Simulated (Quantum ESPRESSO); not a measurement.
# SiC (Moissanite): converging a phonon run, part 2 of 9

Aim: how the phonons of SiC (Moissanite) move with one setting, and at what cost.

Quantum ESPRESSO 7.5; DFT LDA, scalar-relativistic, plane waves, PseudoDojo norm-conserving pseudopotentials.

So far. Step 2 (A probe with smearing): A gap of 2.2 eV opens on this mesh, so the crystal is taken as an insulator; the start stands at -4.5 GPa. Step 4 (Self-consistent run for the response): The cell stands at -0.077 GPa, close enough for phonons. The relaxed cell has a = 3.054, c = 5.012 Å (conventional setting).

**5. Zone-centre response**

At q = 0 one unit cell holds all displacements; symmetry groups them into irreducible representations that are solved one by one. The response to a field gives ε∞ and the Born charges, which polar modes need.

ph.in reads:

```
phonons
 &inputph
    prefix='x',
    outdir='./tmp',
    fildyn='g.dyn',
    tr2_ph=1.0d-18,
    epsil=.true.,
 /
0.000000000000 0.000000000000 0.000000000000
```

Started as:

```console
$ OMP_NUM_THREADS=1 mpirun -n 4 ph.x -nk 4 -in ph.in > ph.out
```

Output:

```text
[banners, grids, parts of the stress and lines that vanish by symmetry left out]
[banner, memory and clock lines left out]
Program PHONON v.7.5

     ./tmp/x.save/

     IMPORTANT: XC functional enforced from input :
     Exchange-correlation= PW
                           (   1   4   0   0   0   0   0)
     Any further DFT definition will be discarded
     Please, verify this is what you really want

     G-vector sticks info

     Reading collected, re-writing distributed wavefunctions in ./tmp/

     Number and degeneracy of irreps per q-point
       N         xq(1)         xq(2)         xq(3)   N irreps
       1   0.000000000   0.000000000   0.000000000       8
        1   1   1   1   2   2   2   2

     Calculation of q =    0.0000000   0.0000000   0.0000000

     phonons

     bravais-lattice index     =            0
     lattice parameter (alat)  =       5.7713  a.u.
     unit-cell volume          =     273.2194 (a.u.)^3
     number of atoms/cell      =            4
     number of atomic types    =            2
     kinetic-energy cut-off    =      82.0000  Ry
     charge density cut-off    =     328.0000  Ry
     convergence threshold     =      1.0E-18
     beta                      =       0.7000
     number of iterations used =            4
     Exchange-correlation= PW
                           (   1   4   0   0   0   0   0)

     celldm(1)=    5.77132  celldm(2)=    0.00000  celldm(3)=    0.00000
     celldm(4)=    0.00000  celldm(5)=    0.00000  celldm(6)=    0.00000

     crystal axes: (cart. coord. in units of alat)
               a(1) = (  1.0000  0.0000  0.0000 )
               a(2) = ( -0.5000  0.8660  0.0000 )
               a(3) = (  0.0000  0.0000  1.6412 )

     reciprocal axes: (cart. coord. in units 2 pi/alat)
               b(1) = (  1.0000  0.5774 -0.0000 )
               b(2) = (  0.0000  1.1547  0.0000 )
               b(3) = (  0.0000 -0.0000  0.6093 )

     Atoms inside the unit cell:

     Cartesian axes

     site n.  atom      mass           positions (alat units)
        1  Si     28.0850   tau(    1) = (   -0.00000    0.57735    0.00754  )
        2  Si     28.0850   tau(    2) = (    0.50000    0.28868    0.82813  )
        3  C      12.0110   tau(    3) = (   -0.00000    0.57735    0.62431  )
        4  C      12.0110   tau(    4) = (    0.50000    0.28868    1.44490  )

     Computing dynamical matrix for
                    q = (   0.0000000   0.0000000   0.0000000 )

     13 Sym.Ops. (with q -> -q+G )

     G cutoff =  276.7350  (  27367 G-vectors)     FFT grid: ( 36, 36, 60)
     number of k points=    48
                       cart. coord. in units 2pi/alat
        k(    1) = (   0.0000000   0.0000000   0.0000000), wk =   0.0041152
        k(    2) = (   0.0000000   0.0000000   0.1015530), wk =   0.0082305
        k(    3) = (   0.0000000   0.0000000   0.2031060), wk =   0.0082305
        [... further k-points left out ...]

     PseudoPot. # 1 for Si read from file:
     ./pseudo/Si.upf
     Pseudo is Norm-conserving + core correction, Zval =  4.0
     Using radial grid of 1510 points,  6 beta functions with:
                l(1) =   0
                l(2) =   0
                l(3) =   1
                l(4) =   1
                l(5) =   2
                l(6) =   2

     PseudoPot. # 2 for C  read from file:
     ./pseudo/C.upf
     Pseudo is Norm-conserving + core correction, Zval =  4.0
     Using radial grid of 1234 points,  4 beta functions with:
                l(1) =   0
                l(2) =   0
                l(3) =   1
                l(4) =   1

     Mode symmetry, C_6v (6mm)  point group:

     Electric field:
     Dielectric constant
     Born effective charges as d Force / d E

     Atomic displacements:
     There are    8 irreducible representations

     Representation     1      1 modes -  To be done

     Representation     2      1 modes -  To be done

     Representation     3      1 modes -  To be done

     Representation     4      1 modes -  To be done

     Representation     5      2 modes -  To be done

     Representation     6      2 modes -  To be done

     Representation     7      2 modes -  To be done

     Representation     8      2 modes -  To be done

     Alpha used in Ewald sum =   2.8000

     Electric Fields Calculation

      iter #   1   av.it.:   7.0
      thresh= 1.000E-02 alpha_mix =  0.700 |ddv_scf|^2 =  7.233E-08

      iter #   2   av.it.:  12.3
      thresh= 2.689E-05 alpha_mix =  0.700 |ddv_scf|^2 =  8.474E-10

      iter #   3   av.it.:  12.7
      thresh= 2.911E-06 alpha_mix =  0.700 |ddv_scf|^2 =  9.578E-11

      iter #   4   av.it.:  12.4
      thresh= 9.787E-07 alpha_mix =  0.700 |ddv_scf|^2 =  1.762E-11

      iter #   5   av.it.:  11.9
      thresh= 4.197E-07 alpha_mix =  0.700 |ddv_scf|^2 =  6.821E-14

      iter #   6   av.it.:  11.8
      thresh= 2.612E-08 alpha_mix =  0.700 |ddv_scf|^2 =  1.605E-15

      iter #   7   av.it.:  11.9
      thresh= 4.007E-09 alpha_mix =  0.700 |ddv_scf|^2 =  1.684E-17

      iter #   8   av.it.:  12.3
      thresh= 4.104E-10 alpha_mix =  0.700 |ddv_scf|^2 =  1.029E-19

     End of electric fields calculation

          Dielectric constant in cartesian axis

          (       6.888962863       0.000000001       0.000000000 )
          (       0.000000001       6.888962861       0.000000000 )
          (       0.000000000      -0.000000000       7.192825567 )

          Effective charges (d Force / dE) in cartesian axis without acoustic sum rule applied (asr)

           atom    1  Si    Mean Z*:        2.74880
      Ex  (        2.68170       -0.00000        0.00000 )
      Ey  (       -0.00000        2.68170       -0.00000 )
      Ez  (        0.00000        0.00000        2.88300 )
           atom    2  Si    Mean Z*:        2.74880
      Ex  (        2.68170       -0.00000        0.00000 )
      Ey  (       -0.00000        2.68170       -0.00000 )
      Ez  (        0.00000        0.00000        2.88300 )
           atom    3  C     Mean Z*:       -2.75667
      Ex  (       -2.69361       -0.00000        0.00000 )
      Ey  (       -0.00000       -2.69361        0.00000 )
      Ez  (        0.00000       -0.00000       -2.88279 )
           atom    4  C     Mean Z*:       -2.75667
      Ex  (       -2.69361       -0.00000        0.00000 )
      Ey  (       -0.00000       -2.69361       -0.00000 )
      Ez  (        0.00000       -0.00000       -2.88279 )

          Effective charges Sum: Mean:       -0.01574
             -0.02382       -0.00000        0.00000
             -0.00000       -0.02382       -0.00000
              0.00000       -0.00000        0.00042

          Effective charges (d Force / dE) in cartesian axis with asr applied:
           atom    1  Si    Mean Z*:        2.75274
      E*x (        2.68766        0.00000       -0.00000 )
      E*y (        0.00000        2.68766       -0.00000 )
      E*z (       -0.00000        0.00000        2.88289 )
           atom    2  Si    Mean Z*:        2.75274
      E*x (        2.68766        0.00000        0.00000 )
      E*y (        0.00000        2.68766        0.00000 )
      E*z (       -0.00000        0.00000        2.88289 )
           atom    3  C     Mean Z*:       -2.75274
      E*x (       -2.68766       -0.00000       -0.00000 )
      E*y (       -0.00000       -2.68766        0.00000 )
      E*z (        0.00000       -0.00000       -2.88289 )
           atom    4  C     Mean Z*:       -2.75274
      E*x (       -2.68766       -0.00000       -0.00000 )
      E*y (       -0.00000       -2.68766        0.00000 )
      E*z (        0.00000       -0.00000       -2.88289 )

     Representation #   1 mode #   1

     Self-consistent Calculation

      iter #   1   av.it.:   6.8
      thresh= 1.000E-02 alpha_mix =  0.700 |ddv_scf|^2 =  5.741E-07

      iter #   2   av.it.:  10.9
      thresh= 7.577E-05 alpha_mix =  0.700 |ddv_scf|^2 =  5.784E-09

      iter #   3   av.it.:  11.4
      thresh= 7.605E-06 alpha_mix =  0.700 |ddv_scf|^2 =  1.997E-10

      iter #   4   av.it.:  11.5
      thresh= 1.413E-06 alpha_mix =  0.700 |ddv_scf|^2 =  4.884E-11

      iter #   5   av.it.:  11.2
      thresh= 6.988E-07 alpha_mix =  0.700 |ddv_scf|^2 =  1.888E-13

      iter #   6   av.it.:  11.1
      thresh= 4.346E-08 alpha_mix =  0.700 |ddv_scf|^2 =  2.811E-15

[...]
End of self-consistent calculation

     Convergence has been achieved

     Representation #   2 mode #   2

     Self-consistent Calculation

[...]
End of self-consistent calculation

     Convergence has been achieved

     Representation #   3 mode #   3

     Self-consistent Calculation

[...]
End of self-consistent calculation

     Convergence has been achieved

     Representation #   4 mode #   4

     Self-consistent Calculation

[...]
End of self-consistent calculation

     Convergence has been achieved

     Representation #   5 modes #   5   6

     Self-consistent Calculation

[...]
End of self-consistent calculation

     Convergence has been achieved

     Representation #   6 modes #   7   8

     Self-consistent Calculation

[...]
End of self-consistent calculation

     Convergence has been achieved

     Representation #   7 modes #   9  10

     Self-consistent Calculation

[...]
End of self-consistent calculation

     Convergence has been achieved

     Representation #   8 modes #  11  12

     Self-consistent Calculation

      iter #   1   av.it.:   7.0
      thresh= 1.000E-02 alpha_mix =  0.700 |ddv_scf|^2 =  1.929E-07

      iter #   2   av.it.:  12.5
      thresh= 4.392E-05 alpha_mix =  0.700 |ddv_scf|^2 =  4.064E-09

      iter #   3   av.it.:  12.5
      thresh= 6.375E-06 alpha_mix =  0.700 |ddv_scf|^2 =  3.649E-11

      iter #   4   av.it.:  12.7
      thresh= 6.041E-07 alpha_mix =  0.700 |ddv_scf|^2 =  1.717E-13

      iter #   5   av.it.:  12.4
      thresh= 4.144E-08 alpha_mix =  0.700 |ddv_scf|^2 =  1.938E-15

      iter #   6   av.it.:  12.5
      thresh= 4.402E-09 alpha_mix =  0.700 |ddv_scf|^2 =  1.927E-17

      iter #   7   av.it.:  12.3
      thresh= 4.390E-10 alpha_mix =  0.700 |ddv_scf|^2 =  1.314E-19

     End of self-consistent calculation

     Convergence has been achieved

     Number of q in the star =    1
     List of q in the star:
          1   0.000000000   0.000000000   0.000000000

          Dielectric constant in cartesian axis

          (       6.888962863       0.000000001       0.000000000 )
          (       0.000000001       6.888962861       0.000000000 )
          (       0.000000000      -0.000000000       7.192825567 )

          Effective charges (d Force / dE) in cartesian axis without acoustic sum rule applied (asr)

           atom    1  Si    Mean Z*:        2.74880
      Ex  (        2.68170       -0.00000        0.00000 )
      Ey  (       -0.00000        2.68170       -0.00000 )
      Ez  (        0.00000        0.00000        2.88300 )
           atom    2  Si    Mean Z*:        2.74880
      Ex  (        2.68170       -0.00000        0.00000 )
      Ey  (       -0.00000        2.68170       -0.00000 )
      Ez  (        0.00000        0.00000        2.88300 )
           atom    3  C     Mean Z*:       -2.75667
      Ex  (       -2.69361       -0.00000        0.00000 )
      Ey  (       -0.00000       -2.69361        0.00000 )
      Ez  (        0.00000       -0.00000       -2.88279 )
           atom    4  C     Mean Z*:       -2.75667
      Ex  (       -2.69361       -0.00000        0.00000 )
      Ey  (       -0.00000       -2.69361       -0.00000 )
      Ez  (        0.00000       -0.00000       -2.88279 )

          Effective charges Sum: Mean:       -0.01574
             -0.02382       -0.00000        0.00000
             -0.00000       -0.02382       -0.00000
              0.00000       -0.00000        0.00042

          Effective charges (d Force / dE) in cartesian axis with asr applied:
           atom    1  Si    Mean Z*:        2.75274
      E*x (        2.68766        0.00000       -0.00000 )
      E*y (        0.00000        2.68766       -0.00000 )
      E*z (       -0.00000        0.00000        2.88289 )
           atom    2  Si    Mean Z*:        2.75274
      E*x (        2.68766        0.00000        0.00000 )
      E*y (        0.00000        2.68766        0.00000 )
      E*z (       -0.00000        0.00000        2.88289 )
           atom    3  C     Mean Z*:       -2.75274
      E*x (       -2.68766       -0.00000       -0.00000 )
      E*y (       -0.00000       -2.68766        0.00000 )
      E*z (        0.00000       -0.00000       -2.88289 )
           atom    4  C     Mean Z*:       -2.75274
      E*x (       -2.68766       -0.00000       -0.00000 )
      E*y (       -0.00000       -2.68766        0.00000 )
      E*z (        0.00000       -0.00000       -2.88289 )

     Diagonalizing the dynamical matrix

     q = (    0.000000000   0.000000000   0.000000000 )

 **************************************************************************
     freq (    1) =      -0.026631 [THz] =      -0.888327 [cm-1]
     freq (    2) =      -0.026183 [THz] =      -0.873378 [cm-1]
     freq (    3) =      -0.026183 [THz] =      -0.873378 [cm-1]
     freq (    4) =       7.763898 [THz] =     258.975750 [cm-1]
     freq (    5) =       7.763898 [THz] =     258.975750 [cm-1]
     freq (    6) =      17.958441 [THz] =     599.029100 [cm-1]
     freq (    7) =      23.034426 [THz] =     768.345749 [cm-1]
     freq (    8) =      23.034426 [THz] =     768.345749 [cm-1]
     freq (    9) =      23.130138 [THz] =     771.538356 [cm-1]
     freq (   10) =      24.030546 [THz] =     801.572735 [cm-1]
     freq (   11) =      24.030546 [THz] =     801.572735 [cm-1]
     freq (   12) =      25.277682 [THz] =     843.172702 [cm-1]
 **************************************************************************

     Mode symmetry, C_6v (6mm)  point group:

     freq (   1-   1) =         -0.9  [cm-1]   --> A_1             I+R
     freq (   2-   3) =         -0.9  [cm-1]   --> E_1             I+R
     freq (   4-   5) =        259.0  [cm-1]   --> E_2             R
     freq (   6-   6) =        599.0  [cm-1]   --> B_1
     freq (   7-   8) =        768.3  [cm-1]   --> E_2             R
     freq (   9-   9) =        771.5  [cm-1]   --> A_1             I+R
     freq (  10-  11) =        801.6  [cm-1]   --> E_1             I+R
     freq (  12-  12) =        843.2  [cm-1]   --> B_1
```

The job ended after 3.3 min (4 MPI ranks of Arm Neoverse V2, shared host).

Read from the output:

* miss of the charge sum rule: 0.02382 e
* largest acoustic frequency at the zone centre before the sum rule: -0.89 cm⁻¹
* highest optical zone-centre mode (no LO-TO term): 843.2 cm⁻¹
* lowest optical zone-centre mode: 259.0 cm⁻¹
* mean high-frequency dielectric constant: 6.990
* largest Born charge in size (third of the trace): 2.757 e

Born charge (rows field, columns displacement), before the sum rule (e), principal values of the symmetric part by kind of site:

| atom | atoms with these values | low | middle | high | mean |
| --- | --- | --- | --- | --- | --- |
| Si1 | 2 | 2.68 | 2.68 | 2.88 | 2.75 |
| C3 | 2 | -2.88 | -2.69 | -2.69 | -2.76 |

In full for Si1:

```
2.68 0.00 0.00
0.00 2.68 0.00
0.00 0.00 2.88
```

High-frequency dielectric tensor:

```
6.89 0.00 0.00
0.00 6.89 0.00
0.00 0.00 7.19
```

The acoustic modes at Γ come out as far as 0.9 cm⁻¹ from zero, where they should vanish, a small numerical error; the Born charges miss their sum rule by 0.024 e, which is fair.

**6. Zone-centre analysis**

A rigid shift of the crystal must cost nothing, but grids and finite bases break this; the acoustic sum rule is imposed before the matrix is diagonalised again. With Born charges the intensities follow, and the static dielectric tensor.

dynmat.in reads:

```
 &input
    fildyn='g.dyn',
    asr='crystal',
    fileig='dynmat.eig',
    lperm=.true.,
 /
```

Started as:

```console
$ dynmat.x -in dynmat.in > dynmat.out
```

Output:

```text
[banner, memory and clock lines left out]
Program DYNMAT v.7.5

     Reading Dynamical Matrix from file g.dyn
     ...Force constants read
     ...epsilon and Z* read
     Acoustic Sum Rule: || Z*(ASR) - Z*(orig)|| =    1.684641E-02
     Acoustic Sum Rule: ||dyn(ASR) - dyn(orig)||=    3.256025E-06
     A direction for q was not specified:TO-LO splitting will be absent

     Polarizability (A^3 units)
     multiply by 0.333695 for Clausius-Mossotti correction
        18.973344    0.000000    0.000000
         0.000000   18.973344   -0.000000
         0.000000    0.000000   19.952344

     IR activities are in (D/A)^2/amu units

# mode   [cm-1]    [THz]      IR
    1     -0.00   -0.0000    0.0000
    2      0.00    0.0000    0.0000
    3      0.00    0.0000    0.0000
    4    258.98    7.7639    0.0000
    5    258.98    7.7639    0.0000
    6    599.03   17.9584    0.0000
    7    768.35   23.0344    0.0000
    8    768.35   23.0344    0.0000
    9    771.54   23.1302   45.5830
   10    801.57   24.0306   39.6181
   11    801.57   24.0306   39.6181
   12    843.17   25.2777    0.0000

Electronic dielectric permittivity tensor (relative, adimensional)
         6.888963    0.000000    0.000000
         0.000000    6.888963   -0.000000
         0.000000    0.000000    7.192826

 ... with zone-center polar mode contributions
        10.137186    0.000000    0.000000
         0.000000   10.137186    0.000000
         0.000000    0.000000   11.226734

[end of the log left out, with the tail of the file of modes that dynmat.x writes under the same name]
```

It took 0.45 s on 1 thread.

Read from the output:

```yaml
mean_static_dielectric_constant: 10.50
```

Unit eigenvectors of the mass-weighted matrix after the sum rule; no LO-TO term. Modes at Γ, with each element's share of the kinetic energy:

| mode | frequency (cm⁻¹) | symmetry | Si % | C % |
| --- | --- | --- | --- | --- |
| 1 | 0.0 | acoustic | 70 | 30 |
| 2 | 0.0 | acoustic | 70 | 30 |
| 3 | 0.0 | acoustic | 70 | 30 |
| 4 | 259.0 | E2 | 74 | 26 |
| 5 | 259.0 | E2 | 74 | 26 |
| 6 | 599.0 | B1 | 100 | 0 |
| 7 | 768.4 | E2 | 26 | 74 |
| 8 | 768.4 | E2 | 26 | 74 |
| 9 | 771.5 | A1 | 30 | 70 |
| 10 | 801.6 | E1 | 30 | 70 |
| 11 | 801.6 | E1 | 30 | 70 |
| 12 | 843.2 | B1 | 0 | 100 |

Displacements in mode 5 (259.0 cm⁻¹), the largest set to 1:
```
Si1  0.07  1.00  0.00
Si2 -0.07 -1.00  0.00
C3  -0.06 -0.91  0.00
C4   0.06  0.91  0.00
```

Displacements in mode 10 (801.6 cm⁻¹), the largest set to 1:
```
Si1 -0.07 -0.43  0.00
Si2 -0.07 -0.43  0.00
C3   0.17  1.00  0.00
C4   0.17  1.00  0.00
```

Degenerate modes summed, no LO-TO term. Lines of the infrared spectrum (strongest = 100):

| position (cm⁻¹) | lines merged | label | IR intensity, relative |
| --- | --- | --- | --- |
| 259 | 2 | E2 | 0.0 |
| 599 | 1 | B1 | 0.0 |
| 768 | 2 | E2 | 0.0 |
| 772 | 1 | A1 | 58 |
| 802 | 2 | E1 | 100 |
| 843 | 1 | B1 | 0.0 |

Static dielectric tensor (ions relaxed, fixed cell):

```
10.14  0.00  0.00
 0.00 10.14  0.00
 0.00  0.00 11.23
```

The rule moves no optical mode by more than 0.1 cm⁻¹.

**7. Modes along a direction of q (1 0 0)**

A longitudinal polar mode sets up a macroscopic field that stiffens it; the term hangs on the direction from which q goes to zero.

dynmat.in reads:

```
 &input
    fildyn='g.dyn',
    asr='crystal',
    fileig='dynmat.eig',
    q(1)=1.0,
    q(2)=0.0,
    q(3)=0.0,
 /
```

Started as:

```console
$ dynmat.x -in dynmat.in > dynmat.out
```

Output:

```text
[banner, memory and clock lines left out]
Program DYNMAT v.7.5

     Reading Dynamical Matrix from file g.dyn
     ...Force constants read
     ...epsilon and Z* read
     Acoustic Sum Rule: || Z*(ASR) - Z*(orig)|| =    1.684641E-02
     Acoustic Sum Rule: ||dyn(ASR) - dyn(orig)||=    3.256025E-06

     Polarizability (A^3 units)
     multiply by 0.333695 for Clausius-Mossotti correction
        18.973344    0.000000    0.000000
         0.000000   18.973344   -0.000000
         0.000000    0.000000   19.952344

     IR activities are in (D/A)^2/amu units

# mode   [cm-1]    [THz]      IR
    1     -0.00   -0.0000    0.0000
    2      0.00    0.0000    0.0000
    3      0.00    0.0000    0.0000
    4    258.98    7.7639    0.0000
    5    258.98    7.7639    0.0000
    6    599.03   17.9584    0.0000
    7    768.35   23.0344    0.0000
    8    768.35   23.0344    0.0000
    9    771.54   23.1302   45.5830
   10    801.57   24.0306   39.6181
   11    843.17   25.2777    0.0000
   12    972.36   29.1505   39.6181

[end of the log left out, with the tail of the file of modes that dynmat.x writes under the same name]
```

Elapsed: 0.45 s, on 1 thread.

Numbers from this step:

- highest mode moved by the LO-TO term: 972.4 cm⁻¹

Zone-centre frequencies as printed; negative means imaginary. Modes:

| mode | frequency (cm⁻¹) |
| --- | --- |
| 1 | 0 |
| 2 | 0 |
| 3 | 0 |
| 4 | 259 |
| 5 | 259 |
| 6 | 599 |
| 7 | 768.4 |
| 8 | 768.4 |
| 9 | 771.5 |
| 10 | 801.6 |
| 11 | 843.2 |
| 12 | 972.4 |

The field moves one mode, from 802 to 972 cm⁻¹; the others stay.

[end of part 2 of 9]

[Host names and launcher messages were left out of these logs when they were recorded.]

[Logs are printed without paths, hosts, clocks, repeated set-up lines and the standing remarks that a program may print on its own settings, such as how far it seeks lower states.]

[Hosts, paths, dates, database ids (printed as entryN), source tags and the programs' standing remarks are cut or masked in the printed files.]
